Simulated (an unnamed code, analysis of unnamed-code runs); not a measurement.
# AlH3 (R-3c): Al_H, q = +1

Aim: the structure, spin and electronic states of Al_H in AlH3 (R-3c) with charge +1. The model is a cell of 64 host atoms with 1 H taken out and 1 Al put in.

Main program and level: unnamed code; plane-wave PAW DFT, r2SCAN; relaxation and single points of a defect supercell at fixed charge in a uniform background.

This is a report of a sequence of runs, with most program output left out.

**1. Set-up**

The cell holds 64 atoms: 17 Al and 47 H. Its edges and angles: a = 9.364 Å, b = 9.364 Å, c = 9.364 Å, α = 56.5°, β = 56.5°, γ = 56.5°. It derives from AlH3 (space group R-3c). Nearest the centre at fractional (0.375, 0.561, 0.689): Al28 at 0.00 Å, Al25 at 1.71 Å, Al58 at 1.71 Å, H31 at 2.41 Å, H29 at 2.41 Å, H23 at 2.41 Å, H13 at 2.41 Å, H43 at 2.42 Å. The cell carries charge +1.

As a file:

```xyz
64
Lattice="4.4328 2.5593 7.8409 -4.4328 2.5593 7.8409 0.0000 -5.1186 7.8409" Properties=species:S:1:pos:R:3 pbc="T T T"
Al    0.0000    0.0000    5.8806
Al    0.0000    0.0000    0.0000
H    -0.8260    1.1286    4.9005
H     1.3904    0.1510    4.9005
H     0.5644    1.2796    6.8608
H    -1.3904   -0.1510    6.8608
H     0.8260   -1.1286    6.8608
H    -0.5644   -1.2796    4.9005
Al    0.0000   -2.5593    9.8011
Al    0.0000   -2.5593    3.9204
H    -0.8260   -1.4307    8.8210
H     1.3904   -2.4083    8.8210
H     0.5644   -1.2796   10.7812
H    -1.3904   -2.7103   10.7812
H     0.8260   -3.6879   10.7812
H    -0.5644   -3.8389    8.8210
Al   -2.2164    1.2796    9.8011
Al   -2.2164    1.2796    3.9204
H    -3.0424    2.4083    8.8210
H    -0.8260    1.4307    8.8210
H    -1.6520    2.5593   10.7812
H    -3.6068    1.1286   10.7812
H    -1.3904    0.1510   10.7812
H    -2.7808    0.0000    8.8210
Al   -2.2164   -1.2796   13.7215
Al   -2.2164   -1.2796    7.8409
H    -3.0424   -0.1510   12.7414
Al   -0.8260   -1.1286   12.7414
H    -1.6520    0.0000   14.7016
H    -3.6068   -1.4307   14.7016
H    -1.3904   -2.4083   14.7016
H    -2.7808   -2.5593   12.7414
Al    2.2164    1.2796    9.8011
Al    2.2164    1.2796    3.9204
H     1.3904    2.4083    8.8210
H     3.6068    1.4307    8.8210
H     2.7808    2.5593   10.7812
H     0.8260    1.1286   10.7812
H     3.0424    0.1510   10.7812
H     1.6520    0.0000    8.8210
Al    2.2164   -1.2796   13.7215
Al    2.2164   -1.2796    7.8409
H     1.3904   -0.1510   12.7414
H     3.6068   -1.1286   12.7414
H     2.7808    0.0000   14.7016
H     0.8260   -1.4307   14.7016
H     3.0424   -2.4083   14.7016
H     1.6520   -2.5593   12.7414
Al    0.0000    2.5593   13.7215
Al    0.0000    2.5593    7.8409
H    -0.8260    3.6879   12.7414
H     1.3904    2.7103   12.7414
H     0.5644    3.8389   14.7016
H    -1.3904    2.4083   14.7016
H     0.8260    1.4307   14.7016
H    -0.5644    1.2796   12.7414
Al    0.0000    0.0000   17.6419
Al    0.0000    0.0000   11.7613
H    -0.8260    1.1286   16.6618
H     1.3904    0.1510   16.6618
H     0.5644    1.2796   18.6220
H    -1.3904   -0.1510   18.6220
H     0.8260   -1.1286   18.6220
H    -0.5644   -1.2796   16.6618
```

Known beforehand: the electronic dielectric constant, (4.62, 4.62, 4.82), and the static one, (11.29, 11.29, 13.67), computed on the host (DFPT, PBEsol, on the r2SCAN cell), and a cell off the functional's own equilibrium shifts the ionic part.

The cell's shortest repeat is 8.9 Å.

Spin is on, and the cell's moment is fixed at 1 μB.

**2. Geometry, r2SCAN**

Each atom starts 0.05 Å or so off its site in a random direction: a symmetric start keeps its symmetry, and would miss off-centre moves and Jahn–Teller distortions. Forces are taken at the zone centre alone. The cell holds 1 electron fewer than the neutral one, with a uniform background that keeps it neutral on the whole. The electron count is odd, so at least one spin is unpaired; this run locks the moment at 1 μB.

The input, qp1_M1.relax_smeared/input.yaml:

```yaml
crystal:
  lattice:
    - [2.21641367, 1.27964705, 3.92043063]
    - [-2.21641367, 1.27964705, 3.92043063]
    - [0.0, -2.55929405, 3.92043065]
  atoms:
    - { symbol: Al, position: [0.5, 0.5, 0.5] }
    - { symbol: Al, position: [0.0, 0.0, 0.0] }
    - { symbol: H, position: [0.37732822, 0.75, 0.12267178] }
    - { symbol: H, position: [0.75, 0.12267178, 0.37732822] }
    - { symbol: H, position: [0.87732822, 0.62267178, 0.25] }
    - { symbol: H, position: [0.25, 0.87732822, 0.62267178] }
    - { symbol: H, position: [0.62267178, 0.25, 0.87732822] }
    - { symbol: H, position: [0.12267178, 0.37732822, 0.75] }
  supercell: [2, 2, 2]
  defects: [{ substitution: { at: 27, symbol: Al } }]
total_charge: 1
basis:
  ecutwfc: 500
  xc_grid: 2
hamiltonian:
  xc: r2scan
kpoints:
  mp_grid: { grid: [1, 1, 1] }
magnetization:
  spin_polarized: true
  initial_magnetization: 1
  spin_locking: { lock_magnetization: hard }
scf:
  occupations: { method: fermi_dirac, width: 0.01 }
  max_iter: 100
output:
  forces: true
  charged_corrections:
    epsilon: [4.62, 4.62, 4.82]
    static_epsilon: [11.29, 11.29, 13.67]
relax:
  f_tol: 0.01
  max_steps: 80
  random_displacement: { amplitude: 0.05, seed: 1645 }
checkpoint:
  write: "../qp1_M1.relax_smeared.run"
  compress: false
  write_wavefunctions: true
  write_every: 100000
```

On the command line:

```bash
dft run input.yaml --threads 4 --pin off --max-ram 7536MiB --backend cpu --events-out ev --progress --plain --runs-dir out
```

The job ended after 2 min (4 threads of Arm Neoverse V2, shared host; peak memory 1.1 GiB).

Step by step:

```
step  energy less that of the first step (eV)  largest force component (eV/Å)
   1                                   0.0000                         17.5315
   2                                  -7.4418                          7.5393
   3                                 -10.7265                          3.7639
   4                                 -11.9893                          2.7156
   5                                 -12.8283                          2.0149
   6                                 -13.4098                          1.5816
   7                                 -13.8722                          0.5349
   8                                 -14.1435                          0.3885
   9                                 -14.3118                          0.2017
  10                                 -14.3441                          0.2341
  11                                 -14.3600                          0.1056
  12                                 -14.3649                          0.0904
  13                                 -14.3679                          0.0258
  14                                 -14.3684                          0.0065
```

The atoms that moved most (Å, from the sites as typed, ahead of the random displacement, the mean shift of all atoms taken out):

```
atom      dx      dy      dz  length
Al28   0.684  -1.254  -0.603   1.550
 Al9   0.029   0.035  -0.288   0.292
Al18  -0.213  -0.088  -0.018   0.231
 H15  -0.107   0.114   0.137   0.208
Al58  -0.073   0.172   0.083   0.204
 H56  -0.169   0.084   0.069   0.201
 H12   0.108  -0.095  -0.064   0.157
 H63  -0.139  -0.067  -0.033   0.157
```

The largest force component ends at 0.0065 eV/Å, within the tolerance of 0.01 eV/Å. The energy fell by 14.37 eV, counted from the randomly displaced start.

Neighbours of Al28 at the end:

```
atom  distance (Å)
  H3         1.761
 H48         1.772
 H14         1.793
 H13         1.821
 H15         1.911
Al58         2.572
 Al9         2.635
 H32         2.732
Al25         2.757
Al18         2.788
```

**3. Single point on the relaxed structure**

The relaxed structure is kept and the sampling changed to a 2×2×2 shifted mesh. This run also reports how far each state near the gap is spread, and the spin density at the nuclei.

The sampling is now a 2×2×2 shifted mesh.

The input, qp1_M1.point/input.yaml:

```yaml
crystal:
  checkpoint: "../qp1_M1.relax_smeared.run"
  host: checkpoint
total_charge: 1
basis:
  ecutwfc: 500
  xc_grid: 2
hamiltonian:
  xc: r2scan
kpoints:
  mp_grid: { grid: [2, 2, 2], shift: [0.5, 0.5, 0.5] }
magnetization:
  spin_polarized: true
  initial_magnetization: 1
  spin_locking: { lock_magnetization: hard }
scf:
  occupations: { method: fermi_dirac, width: 0.01 }
  max_iter: 100
output:
  forces: true
  eigenvalues: true
  charged_corrections:
    epsilon: [4.62, 4.62, 4.82]
    static_epsilon: [11.29, 11.29, 13.67]
    defect_position: [0.375, 0.55869, 0.69131]
  eigenstates: { localisation: true }
  populations: true
  efg: {}
  band_densities: [{ bands: [v1, v1] }, { bands: [c1, c1] }]
  write_density: true
  write_potential: true
  volumetric_format: npy
  elf: true
checkpoint:
  read: "../qp1_M1.relax_smeared.run"
  write: "../qp1_M1.point.run"
  compress: false
  write_wavefunctions: false
  write_every: 100000
```

It took 65 s on 4 threads; peak memory 2.3 GiB; 4.3 min of CPU time.

Under r2SCAN at a 2×2×2 shifted mesh the largest force component on this structure is 0.17 eV/Å, so it isn't at rest in these settings.

States next to the filling edge at the first k-point, on the run's own zero (eigenstates.tsv). The participation number counts the atoms that a state is spread over, of 64; bands count from 0.

```
spin  band  energy (eV)  occupation  participation  largest share on  share
down    42        0.596        1.00           36.9               H43   0.06
down    43        0.654        1.00           35.5               H59   0.07
down    44        0.774        1.00           28.3               H36   0.10
down    45        1.053        1.00           28.1               H39   0.08
down    46        1.092        1.00           26.2               H46   0.08
down    47        2.388        1.00           12.2              Al28   0.21
down    48        4.771        0.00           46.6               Al9   0.04
down    49        5.237        0.00           42.8              Al28   0.07
down    50        5.543        0.00           55.8              Al25   0.03
down    51        5.636        0.00           58.2              Al18   0.03
down    52        5.895        0.00           51.4               H15   0.04
  up    43        0.632        1.00           34.9               H59   0.07
  up    44        0.751        1.00           28.1               H36   0.10
  up    45        1.030        1.00           28.3               H39   0.08
  up    46        1.073        1.00           26.1               H46   0.07
  up    47        2.312        1.00           12.6              Al28   0.21
  up    48        4.531        1.00           43.5               Al9   0.05
  up    49        5.163        0.00           43.2              Al28   0.07
  up    50        5.426        0.00           55.2              Al25   0.03
  up    51        5.549        0.00           57.4               H43   0.03
  up    52        5.766        0.00           51.6               H15   0.04
  up    53        6.332        0.00           54.5               Al1   0.03
```

Valence electrons by atom (Löwdin), nearest atoms first, with the excess over far atoms of the same element, which can also hold differences between inequivalent host sites (the log counts sites from 0):

```
atom  distance from the centre (Å)  electrons  excess
Al28                          1.55      2.488   0.295
Al25                          1.62      2.365   0.172
Al58                          1.75      2.331   0.138
 H29                          2.34      1.237  -0.003
 H23                          2.37      1.229  -0.011
 H13                          2.38      1.180  -0.060
 H27                          2.39      1.242   0.002
 H43                          2.42      1.231  -0.009
```

The atoms' spheres hold 0.25 of the 1 μB, none over 0.02 μB.

Contact couplings A = (2/3) μ0 ge μB gN μN ρs / (2S h), for each element's most abundant magnetic isotope:

```
atom  isotope  distance from the centre (Å)  contact spin density (e/Å³)  A (MHz)
 Al9     27Al                          3.62                         2.94    508.3
Al18     27Al                          3.38                         2.07    357.9
Al50     27Al                          3.41                         1.96    338.6
Al34     27Al                          4.30                         1.80    311.2
Al58     27Al                          1.75                         1.80    310.6
Al25     27Al                          1.62                         1.76    304.1
 Al1     27Al                          4.27                         1.64    283.3
Al41     27Al                          3.24                         1.60    276.8
Al33     27Al                          4.87                         1.30    224.6
 Al2     27Al                          4.82                         1.12    193.4
```

Spin density in the ab plane at fractional z = 0.689, through the centre, with atoms of Al and H within 0.45 Å of it.

Ten even steps from '_' (-0.47 × 1e-2 e/Å³) to '@' (2.57 × 1e-2 e/Å³), each cell a mean:
```
................::::--::::......::::..........::::::
........::::......::::::::......::::::::......::::::
........::::::::......::::::....::------::......::::
......::::----::::......::......::------::::........
........::------::::..............::::::::::::......
........::--::::----::............::::::::::::::....
..........::----------::............::::::::::::....
............::----==--::................::::::::....
..............::::----::::................::::::....
....................::::............................
....................................................
....................................................
......::::........::--::........::::................
......::--==--....::==++--......::--::::............
......--++####++::..--++++--....--====--::..........
......::==**@@@@**..__::==--::..::==++==--::::......
........::==++%%@@++____::--::..::--==------::::....
..........::--==%%%%==____..::....::----::::--::....
............::--++##**::............::----::--::::..
..............::--++++--..............::::::::::::..
................::----::::................::::::....
....................................................
....................................................
................::::::::....................::::::..
```
Columns run along a (9.4 Å), rows up along b (9.4 Å). Atoms in or near the plane, at fractional coordinates: Al at (0.24, 0.24), H at (0.38, 0.04), H at (0.43, 0.31), Al at (0.26, 0.74), Al at (0.76, 0.26), H at (0.88, 0.07), Al at (0.75, 0.76), H at (0.88, 0.56), H at (0.94, 0.81).

ELF in the ab plane at fractional z = 0.689, through the centre, with atoms of Al and H within 0.45 Å of it. It is the smooth field of the valence electrons, not physical close to the nuclei.

Ten even steps from '0' (0.15 × 1e-1) to '9' (9.99 × 1e-1), each cell a mean:
```
10035510158972003551003686
10113420012431012332112222
01333221243210123321257631
01355311588730025520279985
30146510499972013430069998
61013410179995001220017999
61001210037896100011112588
30000134443454100002676334
00000137886310000002899841
00000037998620000001799984
10122015899841013200499998
30135213699962015630058999
20024421368873003552003687
10112321246763112343111222
00232222467642123332136531
00244213689852014530058984
20134202699973002540039998
51012100389995101231005999
61001000036885100011111478
30000014542332000003786323
00000038996200000003899841
00000028999720001002899983
10132005999960025300499997
20156301699982026630049998
```
Columns run along a (9.4 Å), rows up along b (9.4 Å). Atoms in or near the plane, at fractional coordinates: Al at (0.24, 0.24), H at (0.38, 0.04), H at (0.43, 0.31), Al at (0.26, 0.74), Al at (0.76, 0.26), H at (0.88, 0.07), Al at (0.75, 0.76), H at (0.88, 0.56), H at (0.94, 0.81).

Electrostatic potential energy in the ab plane at fractional z = 0.689, through the centre, with atoms of Al and H within 0.45 Å of it. With pseudopotentials it is smooth inside the atoms' cores, unlike the true potential.

Values in eV, 13 rows by 16 columns, each cell a mean:
```
  6   7   6   5   6   6   3   4   6   6   4   4   6   6   5   4
  6   5   1  -4  -2   4   5   5   5   4  -2  -8  -4   3   5   5
  7   6   1 -12 -13  -8   1   4   6   6  -1 -13 -12  -9  -2   3
  7   7   5  -4 -11 -13  -4   4   7   7   5  -4 -12 -13  -2   4
  7   8   7   6   1  -3   0   5   7   8   7   6   1  -4   1   6
  7   7   7   7   6   5   6   7   7   8   7   7   6  -4 -12   5
  6   7   6   6   4   1   1   5   7   7   6   6   7   5   0   4
  5   5   3   2   3   0  -3   0   4   5   3  -1   1   5   5   5
  6   4  -5 -12  -8   0  -3   0   4   5  -1 -13 -12  -5   3   5
  6   5  -3 -12  -9 -10  -2   1   5   6   3  -8 -10 -13  -4   3
  7   7   5  -4 -11 -12  -1   5   7   7   7   4  -4  -9  -3   4
  7   7   7   6   2  -5  -1   6   7   7   7   7   5  -6  -5   6
  7   7   7   7   6  -2 -12   3   7   7   7   7   7   1  -8   4
```
Columns run along a (9.4 Å; values clipped at the 3rd and 97th percentile), rows up along b (9.4 Å). Atoms in or near the plane, at fractional coordinates: Al at (0.24, 0.24), H at (0.38, 0.04), H at (0.43, 0.31), Al at (0.26, 0.74), Al at (0.76, 0.26), H at (0.88, 0.07), Al at (0.75, 0.76), H at (0.88, 0.56), H at (0.94, 0.81).

[end of part 1 of 2]

[Logs are printed without paths, hosts, clocks, repeated set-up lines and the standing remarks that a program may print on its own settings, such as how far it seeks lower states.]

[Hosts, paths, dates, database ids (printed as entryN), source tags and the programs' standing remarks are cut or masked in the printed files.]

[A defect's name tells the site on which it was built; relaxed atoms can leave that site.]

[For some hosts the program warned that the k-mesh of the response run may be too coarse for force constants and the static dielectric constant; such warnings are not shown here.]
